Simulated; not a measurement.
**Li2ZrO3: spectral function in the small cell's zone**

Aim: the bands of Li2ZrO3 unfolded onto the small cell's zone, to see what the superstructure does to them.

Calculated with an electronic-structure code; DFT, LDA, plane-wave PAW, default files, scalar-relativistic, in the first sound run; inputs show where later runs differ.

### Step 1. The structure

The structure is monoclinic, space group C2/c (No. 15). The conventional cell has a = 5.409 Å, b = 9.031 Å, c = 5.414 Å, α = 90.00°, β = 112.50°, γ = 90.00°. Nearest to Zr lie 6 O at 2.07 to 2.21 Å. Nearest to O lie 4 Li at 2.00 to 2.38 Å and 2 Zr at 2.12 to 2.21 Å. O has 2 Zr at 2.07 Å and 4 Li at 2.15 to 2.26 Å nearest. Li has 6 O at 2.07 to 2.38 Å nearest. Nearest to Li lie 6 O at 2.00 to 2.28 Å. Farther neighbours and most contacts between anions are not listed.

### Step 2. Unfolding onto the small cell

The supercell folds the bands of 6 small cells together. Projecting each state on the small cell's wave vectors undoes that and gives the initial-state part of what angle-resolved photoemission maps, without matrix elements.

The input, input.yaml:

```yaml
crystal:
  lattice:
    - [2.70445, -4.51545, 0.0]
    - [2.70445, 4.51545, 0.0]
    - [-2.0718265634, 0.0, 5.0023256643]
  atoms:
    - { symbol: Zr, position: [0.0919, 0.9081, 0.75] }
    - { symbol: Zr, position: [0.9081, 0.0919, 0.25] }
    - { symbol: O, position: [0.8394, 0.6762, 0.9779] }
    - { symbol: O, position: [0.3238, 0.1606, 0.5221] }
    - { symbol: O, position: [0.1606, 0.3238, 0.0221] }
    - { symbol: O, position: [0.6762, 0.8394, 0.4779] }
    - { symbol: O, position: [0.5, 0.0, 0.0] }
    - { symbol: O, position: [0.0, 0.5, 0.5] }
    - { symbol: Li, position: [0.4195, 0.5805, 0.75] }
    - { symbol: Li, position: [0.5805, 0.4195, 0.25] }
    - { symbol: Li, position: [0.733, 0.267, 0.75] }
    - { symbol: Li, position: [0.267, 0.733, 0.25] }
kpoints:
  mp_grid: { grid: [6, 6, 6] }
  band_path:
    path:
      - [[0.0, 0.0, 0.0], [-0.5, 0.5, 0.0], [-0.5, 0.5, 0.5], [0.0, 0.0, 0.5], [0.0, 0.0, 0.0]]
      - [[-0.5, 0.0, 0.5], [0.0, 0.0, 0.0], [-0.5, 0.0, 0.0]]
    npoints: 8
scf:
  occupations: { method: fermi_dirac, width: 0.02 }
  n_extra_bands: 11
hamiltonian:
  xc: lda
  pseudopotentials: { kind: paw }
output:
  forces: true
  stress: true
  dos:
    projected: true
    de: 0.05
    e_range: [-30, 12]
    nscf_kmesh: { grid: [8, 8, 8] }
  fatbands: true
  eigenstates:
    kpoints:
      - [0.0, 0.0, 0.0]
      - [-0.08181392, 0.04098183, -0.04083225]
      - [-0.16362783, 0.08196367, -0.0816645]
      - [-0.24544175, 0.1229455, -0.12249675]
      - [-0.32725567, 0.16392733, -0.163329]
      - [-0.40906958, 0.20490917, -0.20416125]
      # [... 46 more points ...]
      - [0.104641, -0.42181, 0.33694233]
      - [0.061437, -0.465014, 0.42347767]
    e_range: [-7.0, 6.0]
    unfold: { supercell_matrix: [[-2, 1, 0], [1, 1, 0], [1, 0, -2]] }
  write_density: true
  write_potential: true
  elf: true
  volumetric_format: npy
```

The run is started by

```
> dft run input.yaml --threads 4 --pin off --max-ram 10240MiB --backend cpu --events-out ev --progress --plain --runs-dir out
```

Numbers of over 12 decimals in the logs are rounded to 6 here.

The log of the run:

```text
scf.n_extra_bands = 11 over 36 filled bands (N_el = 72.0): the run solves 47 bands
Engine: dft, x86_64-unknown-linux-gnu
Pseudopotentials: kind: paw
Pseudopotential: Zr, paw, valence charge 12, recommended cutoff 420 eV (normal), Zr.paw
Pseudopotential: O, paw, valence charge 6, recommended cutoff 420 eV (normal), O.paw
Pseudopotential: Li, paw, valence charge 3, recommended cutoff 420 eV (normal), Li.paw
Functional definition: SPW92
  exchange = slater_x
  correlation = pw_c
Crystal: 12 atoms, lattice volume = 122.175 Å³
Basis set: ecut = 420 eV, 2375 PW (Γ)
Bands: 47, of which v1, the nominal top of the filled ones, is band 36 counted from 1 (35 counted from 0)
Symmetry: 4 space group operations
Space group: C2/c (ITA 15), of the structure as read, at distance tolerance 5.0e-5 Å
k-points: 68 of 216
Non-local potential: Zr, projectors of the file, l = 0: 3, l = 1: 2, l = 2: 2, l = 3: 2
Non-local potential: O, projectors of the file, l = 0: 2, l = 1: 2, l = 2: 1
Non-local potential: Li, projectors of the file, l = 0: 3, l = 1: 2, l = 2: 1
PAW form: soft (Blöchl's): semilocal exchange-correlation on the pseudo side does not see the compensation charge
PAW frozen core: Zr, regenerated for the run's functional, and the local potential with it (the file was generated under x = pbe(κ = 0.804, μ = 0.219515), c = pbe(β = 0.066725))
PAW frozen core: O, regenerated for the run's functional, and the local potential with it (the file was generated under x = pbe(κ = 0.804, μ = 0.219515), c = pbe(β = 0.066725))
PAW one-centre angular grid: Zr, 590 points (default); XC on 64 Gauss nodes
PAW one-centre angular grid: O, 110 points (default); XC on 64 Gauss nodes
PAW one-centre angular grid: Li, 110 points (default); XC on 64 Gauss nodes
Initial density: superposition of atomic densities (neutral atoms: chi_scale 0, normalization atom), corrected by the library's trained network
Initial wavefunctions: pseudopotential atomic-orbital guess
Functional: x = slater, c = lda
SCF iter   1: F=—  HF=-12311.757082 eV  |F-HF|=—  |Δ(HF+E_count)|=         —  Δρ=1.75e-2  dr2=3.51e-1  ethr=1.77e-3  ⟨swp⟩=6.2  Hψ=13215  notcnv=0  defer=15
preconditioner: auto → Resta (q_TF=auto, 2.498 Å⁻¹)  ε∞=3.7  [insulator: Δε(μ)=3.232 eV  Ē_g=15.710 eV  σ=0.020 eV  W_gap=1.00  n_scr=30 (ndim 8)  ℏωp=26.0 eV  f_vac=0.000  D(μ)=0.00/eV (n_scr^D=0)  ε∞_Penn≈3.7]
SCF iter   2: F=—  HF=-12311.667276 eV  |F-HF|=—  |Δ(HF+E_count)|=   8.98e-2  Δρ=5.26e-3  dr2=3.51e-2  ethr=4.87e-4  ⟨swp⟩=3.0  Hψ=6238  notcnv=0  defer=332
SCF iter   3: F=—  HF=-12311.656210 eV  |F-HF|=—  |Δ(HF+E_count)|=   1.11e-2  Δρ=1.35e-3  dr2=1.76e-3  ethr=4.88e-5  ⟨swp⟩=2.0  Hψ=5589  notcnv=0  defer=333
SCF iter   4: F=—  HF=-12311.655719 eV  |F-HF|=—  |Δ(HF+E_count)|=   4.91e-4  Δρ=1.98e-4  dr2=3.65e-5  ethr=2.44e-6  ⟨swp⟩=2.8  Hψ=5306  notcnv=0  defer=333
SCF iter   5: F=—  HF=-12311.655712 eV  |F-HF|=—  |Δ(HF+E_count)|=   6.83e-6  Δρ=2.54e-5  dr2=8.04e-7  ethr=5.06e-8  ⟨swp⟩=2.3  Hψ=5193  notcnv=0  defer=333
SCF iter   6: F=-12311.655712 eV  HF=-12311.655712 eV  |F-HF|=2.27e-8  |Δ(HF+E_count)|=   6.49e-8  Δρ=4.73e-6  dr2=4.53e-8  ethr=1.39e-10  ⟨swp⟩=13.7  Hψ=22030  notcnv=0
SCF 1 converged in 6 iterations: F = -12311.655712 eV  dr2 = 4.53e-8
  greatest PAW one-centre occupation: 1.000 electrons in one spin orbital (limit 2), on the Li atom at site 11 (counted from 0), in its partial waves of l = 0
NSCF: frozen V_eff on 50 k-points
NSCF: frozen V_eff on 150 k-points
[...]
SCF converged after 6 iterations
Free energy (F): -12311.655712 eV
Harris-Foulkes:  -12311.655712 eV  (|F-HF|=2.27e-8)
Internal energy: -12311.655712 eV  (E = F + TS)
E sigma→0 (E₀):  -12311.655712 eV
Fermi energy:    8.331042 eV
--- Per-component energies (eV) ---
  E_band       = -598.950025
  E_kinetic    = 1804.569527
  E_local      = -3832.658584  (includes V_loc(G=0)·N_el)
  E_nonlocal   = 326.354425
  E_hartree    = 1267.916116
  E_xc         = -804.366712
  E_vxc        = -1003.682413  (∫ρ·V_xc dr)
  E_paw        = -6651.824212  (= ΣΔE_a)
  E_vpaw       = -429.379481  (= ΣTr[D̂ρ^β])
  E_aug_tail   = 0.015117  (compensation charges beyond the density's cutoff)
  E_ewald      = -4422.983721
  E_core_change = 1.322331  (= ΣΔE_core)
  E_smearing   = -0.000000  (= −TS)
  E_closure    = -0.000000  (closes the sum)
  Σ components = -12311.655712   (vs F -12311.655712, Δ=0.00e0)
--- Forces (eV/Å), atoms counted from 1 ---
  atom   1  Zr     0.00000000     0.55074458    -0.00000000
  atom   2  Zr    -0.00000000    -0.55074458     0.00000000
  atom   3  O      1.13752825     0.90269007     0.35901003
  atom   4  O     -1.13752825     0.90269007    -0.35901003
  atom   5  O     -1.13752825    -0.90269007    -0.35901003
  atom   6  O      1.13752825    -0.90269007     0.35901003
  atom   7  O      0.00000000    -0.00000000    -0.00000000
  atom   8  O     -0.00000000     0.00000000     0.00000000
  atom   9  Li     0.00000000    -0.23849748     0.00000000
  atom  10  Li     0.00000000     0.23849748     0.00000000
  atom  11  Li     0.00000000    -0.08701966     0.00000000
  atom  12  Li    -0.00000000     0.08701966     0.00000000
  max |Σ_I F_I| component: 5.55e-17 eV/Å
--- Stress (GPa, compression-positive) ---
      -11.326533      -0.000000       0.003425
       -0.000000     -10.067757      -0.000000
        0.003425      -0.000000      -9.556941
  P = ⅓ Tr σ = -10.3171 GPa (-103.171 kbar)
--- Band table (eV; the first three rows and the last of 68) ---
  k-point 0: bands = [... 32 lower, 6.2984, 6.3729, 6.5003, 6.5792, 11.2172, 11.3073, 11.4178, 12.1415, ... 7 higher]
  k-point 1: bands = [... 32 lower, 6.1208, 6.3404, 6.3697, 6.5159, 11.2728, 11.3681, 11.4967, 12.1300, ... 7 higher]
  k-point 2: bands = [... 32 lower, 5.9042, 6.1629, 6.3165, 6.4362, 11.3906, 11.4987, 11.6802, 12.0232, ... 7 higher]
  k-point 67: bands = [... 32 lower, 5.9211, 5.9211, 6.2434, 6.2434, 10.7226, 10.7226, 11.6774, 11.6774, ... 7 higher]
```

Elapsed: 14 s, on 4 threads of Intel Xeon Platinum 8488C (Sapphire Rapids), shared host; peak memory 0.96 GiB; 56 s of CPU time.

This step gave:

- free energy: -12311.6557 eV
- Fermi energy: 8.331 eV
- symmetry operations: 4
- pressure: -10.32 GPa
- gap on the k-mesh: 3.486 eV
- zero of energy: valence-band maximum
- share of occupied states in no projected shell: 0.0077 of the occupied states in the window
- gap on the path: 3.486 eV
- least direct gap on the path: 3.491 eV
- valence top on path: 0 eV

A(k,E), total over k along the path and E. Zero: valence-band maximum.

Ten even steps from '_' (0.01 eV⁻¹) to '@' (3.22 eV⁻¹), each cell a mean:
```
____::______________________::..____::______________________
::--__________________________::::--..____......____________
::......____________........____::......::....::..__________
____....__________....______..________..________....____..__
--::..__________..::..........::----..______..____..::..____
____........__....____..................__________..__....__
________....::..________________________________________..::
____________________________________________________________
____________________________________________________________
____________________________________________________________
____________________________________________________________
____________________________________________________________
::..__________________________......________________________
@@%%++--::....____........::==##@@@@++--::::::....________..
..::========------......--------..::==::::....--........::--
__....::----==--::::..::::..--..____::::..____..--....::====
____..........::::::::::::--::______....__........--====::..
________..::::----==----::::__________::..........==++==--::
____......::::::::::::::::....________..--......--::__....::
______....__________......______________..==--==..__________
____________________________________________..______________
____________________________________________________________
```
Columns: k along the path (Å⁻¹) from 0 to 6.50 (not evenly spaced); rows upwards: E (eV) from -4.95 to 7.34.

The electronic bands at the labelled points (eV, zero at the valence-band maximum; v1 is the highest filled band, c1 the lowest empty one):

| point | v4 | v3 | v2 | v1 | c1 | c2 | c3 | c4 |
| --- | --- | --- | --- | --- | --- | --- | --- | --- |
| Γ | -0.28 | -0.21 | -0.08 | 0.00 | 4.64 | 4.73 | 4.84 | 5.56 |
| halfway | -0.80 | -0.35 | -0.14 | -0.10 | 4.09 | 4.87 | 4.87 | 5.72 |
| Y | -0.69 | -0.34 | -0.34 | -0.01 | 3.49 | 5.17 | 5.26 | 5.32 |
| halfway | -0.78 | -0.52 | -0.22 | -0.18 | 4.03 | 4.49 | 4.49 | 5.95 |
| M | -0.66 | -0.66 | -0.34 | -0.34 | 4.14 | 4.14 | 5.10 | 5.10 |
| halfway | -0.65 | -0.65 | -0.31 | -0.31 | 4.46 | 4.46 | 5.25 | 5.25 |
| A | -0.58 | -0.58 | -0.23 | -0.23 | 4.96 | 4.96 | 5.25 | 5.25 |
| halfway | -0.63 | -0.33 | -0.24 | -0.10 | 4.75 | 4.85 | 5.00 | 5.52 |
| Γ | -0.28 | -0.21 | -0.08 | 0.00 | 4.64 | 4.73 | 4.84 | 5.56 |
| jump to L2 | -0.67 | -0.42 | -0.39 | -0.11 | 3.71 | 4.28 | 4.92 | 5.44 |
| halfway | -0.56 | -0.41 | -0.34 | -0.16 | 4.22 | 4.47 | 4.69 | 5.75 |
| Γ | -0.28 | -0.21 | -0.08 | 0.00 | 4.64 | 4.73 | 4.84 | 5.56 |
| halfway | -0.56 | -0.43 | -0.28 | -0.10 | 4.61 | 4.76 | 4.85 | 5.67 |
| V2 | -0.64 | -0.46 | -0.32 | -0.10 | 4.53 | 4.86 | 5.06 | 5.11 |

Of the projections kept (Zr s, Zr d, O s, O p, Li s, not projected), the largest for each band there; the rest of the weight can lie on other orbitals:

```
point        v4        v3        v2        v1         c1         c2         c3         c4
    Γ  O p 0.97  O p 0.98  O p 0.98  O p 0.98  Zr d 0.88  Zr d 0.77  Zr d 0.81  Zr d 0.70
    Y  O p 0.96  O p 0.92  O p 0.96  O p 0.99  Zr d 0.90  Zr d 0.85  Zr d 0.71  Zr d 0.83
    M  O p 0.96  O p 0.96  O p 0.97  O p 0.97  Zr d 0.78  Zr d 0.78  Zr d 0.78  Zr d 0.78
    A  O p 0.94  O p 0.94  O p 0.97  O p 0.97  Zr d 0.69  Zr d 0.69  Zr d 0.83  Zr d 0.83
    Γ  O p 0.97  O p 0.98  O p 0.98  O p 0.98  Zr d 0.88  Zr d 0.77  Zr d 0.81  Zr d 0.70
   L2  O p 0.95  O p 0.97  O p 0.96  O p 0.97  Zr d 0.83  Zr d 0.83  Zr d 0.70  Zr d 0.87
```

Peaks of A(k,E) at the labelled points: for each region the eleven nearest the zero at most, each over 6 % of that point's highest, and the highest may be left out; weight and spread sum the levels within three half widths or 0.3 eV, so near peaks share levels. Peaks of the spectral function, the first 40 of 60 rows:

```
point  weight on  E (eV)  A (1/eV)  weight near the peak  rms spread of levels (eV)
    Γ      total   -3.19     0.387                 0.118                      0.033
    Γ      total   -2.79     0.449                 0.167                      0.092
    Γ      total   -2.33     0.303                 0.116                      0.124
    Γ      total   -1.67     0.489                 0.193                      0.065
    Γ      total   -0.19      4.62                 2.554                      0.099
    Γ      total   -0.07     4.844                 2.554                      0.099
    Γ      total    4.71     2.061                 1.003                      0.086
    Γ      total    6.21     2.927                  0.94                       0.03
    X      total   -2.77     2.196                 0.735                      0.064
    X      total   -2.47     1.024                 0.894                      0.156
    X      total   -2.15     0.755                 0.215                      0.071
    X      total   -1.65     0.605                 0.117                          0
    X      total   -1.23     2.945                  0.92                      0.042
    X      total   -0.67     2.358                 0.822                      0.099
    X      total    3.71     1.549                  0.48                          0
    X      total    4.27     0.611                 0.175                          0
    X      total    5.45     0.651                 0.199                          0
    U      total   -3.43     0.799                 0.312                      0.099
    U      total   -2.75     2.163                 0.867                      0.119
    U      total   -2.03     1.638                 0.583                      0.053
    U      total   -1.59     0.833                 0.348                      0.129
    U      total   -1.31     0.826                 0.464                      0.173
    U      total   -1.17      0.78                 0.587                       0.18
    U      total   -0.89     1.504                  0.73                      0.138
    U      total   -0.43     0.422                 0.227                      0.203
    U      total    4.53      1.43                 0.603                      0.132
    U      total    4.83     0.852                 0.673                      0.153
    U      total    5.73      0.65                 0.247                      0.075
    K      total   -3.59     0.303                 0.064                          0
    K      total   -3.21     0.826                  0.25                      0.054
    K      total   -2.63     2.145                 0.885                      0.087
    K      total   -2.27     1.654                 0.727                       0.13
    K      total   -1.57     1.173                 0.489                      0.116
    K      total   -1.33     0.969                 0.782                       0.21
    K      total   -1.07     0.928                 0.529                      0.154
    K      total   -0.29     0.962                 0.422                      0.099
    K      total    4.15     0.523                 0.153                          0
    K      total    4.93     1.724                 0.603                      0.053
    K      total    5.25     0.656                 0.276                      0.112
    L      total   -3.85     2.635                 0.809                          0
```

Edge weights, by row:

```csv
state (among the solved points),E (eV),k1,k2,k3,weight
valence top,0,0,0,0,0.804
valence top,0,0.6667,0.3333,0.8333,0.074
valence top,0,0.3333,0.6667,0.1667,0.074
valence top,0,0.6667,0.3333,0.3333,0.018
conduction bottom,3.715,0.4912,6.00e-4,0.4906,0.48
conduction bottom,3.715,0.1578,0.3339,0.3239,0.199
conduction bottom,3.715,0.8245,0.6673,0.6573,0.196
conduction bottom,3.715,0.1578,0.3339,0.8239,0.055
```

The DOS has structure finer than the step of the table below, so its rows give means over 1 eV, whole bins alone (the curve runs from -27.0 to 8.38 eV). Peaks (eV: height): total -25.5: 18.1, -25.1: 21.1, -14.8: 14.8, -3.2: 15.7; O 2p -3.6: 6.74, -3.2: 11.2, -2.1: 7.61, -0.3: 14.1; Zr 4d -3.2: 3.19, 4.9: 4.82, 5.9: 4.85, 7.9: 3.29; Li 2s -3.6: 0.553, 7.6: 0.796, 7.9: 0.706, 8.3: 0.955; Li 2p* -0.6: 0.217, 7.9: 0.663, 8.3: 1.70.

* holds the states left over by the projection beside any projected weight of its own. The DOS by E, zero at the valence-band maximum; means over each step; 7 of 9 lines; values in states/eV/cell:

| E (eV) | total | O 2p | Zr 4d | Li 2s | Li 2p* | Zr 5s | O 2s |
| --- | --- | --- | --- | --- | --- | --- | --- |
| -26 | 1.20 | 0.0267 | 0.00391 | 0.0115 | 0 | 0.00159 | 0.0495 |
| -25 | 10.8 | 0.234 | 0.0267 | 0.0663 | 0 | 0.0201 | 0.234 |
| -24 | 0 | 0 | 0 | 0 | 0 | 0 | 0 |
| -23 | 0 | 0 | 0 | 0 | 0 | 0 | 0 |
| -22 | 0 | 0 | 0 | 0 | 0 | 0 | 0 |
| -21 | 0 | 0 | 0 | 0 | 0 | 0 | 0 |
| -20 | 0 | 0 | 0 | 0 | 0 | 0 | 0 |
| -19 | 0 | 0 | 0 | 0 | 0 | 0 | 0 |
| -18 | 0 | 0 | 0 | 0 | 0 | 0 | 0 |
| -17 | 0 | 0 | 0 | 0 | 0 | 0 | 0 |
| -16 | 4.16 | 0.00597 | 0.411 | 0.193 | 0 | 0.286 | 3.18 |
| -15 | 7.84 | 0.0102 | 0.397 | 0.265 | 0 | 0.137 | 6.71 |
| -14 | 0 | 0 | 0 | 0 | 0 | 0 | 0 |
| -13 | 0 | 0 | 0 | 0 | 0 | 0 | 0 |
| -12 | 0 | 0 | 0 | 0 | 0 | 0 | 0 |
| -11 | 0 | 0 | 0 | 0 | 0 | 0 | 0 |
| -10 | 0 | 0 | 0 | 0 | 0 | 0 | 0 |
| -9 | 0 | 0 | 0 | 0 | 0 | 0 | 0 |
| -8 | 0 | 0 | 0 | 0 | 0 | 0 | 0 |
| -7 | 0 | 0 | 0 | 0 | 0 | 0 | 0 |
| -6 | 0 | 0 | 0 | 0 | 0 | 0 | 0 |
| -5 | 0 | 0 | 0 | 0 | 0 | 0 | 0 |
| -4 | 1.93 | 1.28 | 0.495 | 0.102 | 0.00497 | 0.0317 | 0.00411 |
| -3 | 10.3 | 7.58 | 1.93 | 0.276 | 0.0921 | 0.243 | 0.0712 |
| -2 | 7.75 | 6.29 | 0.959 | 0.110 | 0.119 | 0.0961 | 0.112 |
| -1 | 10.9 | 9.97 | 0.443 | 0.105 | 0.181 | 0.0430 | 0.0814 |
| 0 | 5.16 | 4.96 | 0.0694 | 0.0145 | 0.0679 | 0.00606 | 0.0104 |
| 1 | 0 | 0 | 0 | 0 | 0 | 0 | 0 |
| 2 | 0 | 0 | 0 | 0 | 0 | 0 | 0 |
| 3 | 0.00158 | 1.3e-4 | 0.00140 | 2.5e-5 | 2.5e-5 | 1.3e-6 | 0 |
| 4 | 2.44 | 0.401 | 1.96 | 0.0216 | 0.0386 | 0.00712 | 0.00447 |
| 5 | 4.35 | 0.842 | 3.38 | 0.0543 | 0.0587 | 0.0121 | 0.0114 |
| 6 | 5.16 | 0.943 | 3.98 | 0.105 | 0.0765 | 0.0238 | 0.0303 |
| 7 | 1.02 | 0.0887 | 0.215 | 0.268 | 0.0504 | 0.160 | 0.231 |

Simulated valence spectra by photon energy, shown to 13 eV, since a deeper line would dwarf them at some energies; the 100 % can be that line's tail at the edge; this run's widths, added to any smearing of the DOS itself: Gaussian 0.35 eV, Lorentzian 0.2 eV plus 0.08 an eV of depth. Table of intensity by binding energy, zero at the valence-band maximum; values in % of the maximum within 13 eV:

```
binding energy (eV)  21.2 eV  100 eV  1486.7 eV  5950 eV
               -1.0     3.18    3.07       4.11     6.60
               -0.5     6.67    6.53       6.02     8.06
                0.0     39.9    40.2       20.6     16.7
                0.5     99.4    99.6       50.8     37.6
                1.0     89.7    86.9       57.3     49.1
                1.5     77.2    70.4       62.8     58.6
                2.0     70.8    59.9       70.8     69.7
                2.5     75.3    59.7       81.2     76.9
                3.0     83.4    62.1       96.5     94.1
                3.5     66.3    46.4       82.7     81.2
                4.0     21.0    14.7       28.4     30.2
                4.5     6.92    5.22       11.6     15.9
                5.0     3.61    2.91       7.98     13.1
                5.5     2.28    1.98       6.77     12.4
                6.0     1.59    1.51       6.36     12.5
                6.5     1.18    1.23       6.31     13.0
                7.0    0.917    1.07       6.50     13.7
                7.5    0.734   0.981       6.85     14.7
                8.0    0.602   0.936       7.36     16.0
                8.5    0.503   0.929       8.03     17.5
                9.0    0.428   0.957       8.90     19.4
                9.5    0.368    1.02       10.0     21.8
               10.0    0.320    1.12       11.4     24.7
               10.5    0.281    1.28       13.3     28.5
               11.0    0.249    1.51       15.8     33.6
               11.5        -    1.86       19.4     40.5
               12.0        -    2.39       24.5     50.6
               12.5        -    3.23       32.6     66.1
```

Maxima picked by a test of local sharpness, so broad peaks and shoulders can be missing; peaks within 0.45 eV of a curve's cut are left out. Valence peaks, by row:

```csv
photon energy (eV),binding energy (eV),height (% of the maximum within 13 eV),main shell,its share (%)
21.2,3.095,84.08,O 2p,68.75
21.2,0.5454,100,O 2p,95.12
100,15.2,36.37,O 2s,98.81
100,2.995,62.15,O 2p,97.71
100,0.5454,100,O 2p,99.27
1487,25.2,639.8,Zr 4p,98.45
1487,15.25,334.4,O 2s,92.94
1487,3.195,100,Zr 4d,66.96
5950,25.2,1837,Zr 4p,99
5950,15.25,636.7,O 2s,91.9
5950,3.195,100,Zr 4d,43.33
```

[end of part 1 of 3]

[Logs are printed without paths, hosts, clocks, repeated set-up lines and the standing remarks that a program may print on its own settings, such as how far it seeks lower states.]

[Hosts, paths, dates, database ids (printed as entryN), source tags and the programs' standing remarks are cut or masked in the printed files.]

[Maps of the electrostatic potential energy from the program leave out the sawtooth potential of an applied field or a dipole correction, so their vacuum need not be flat; work functions include it.]
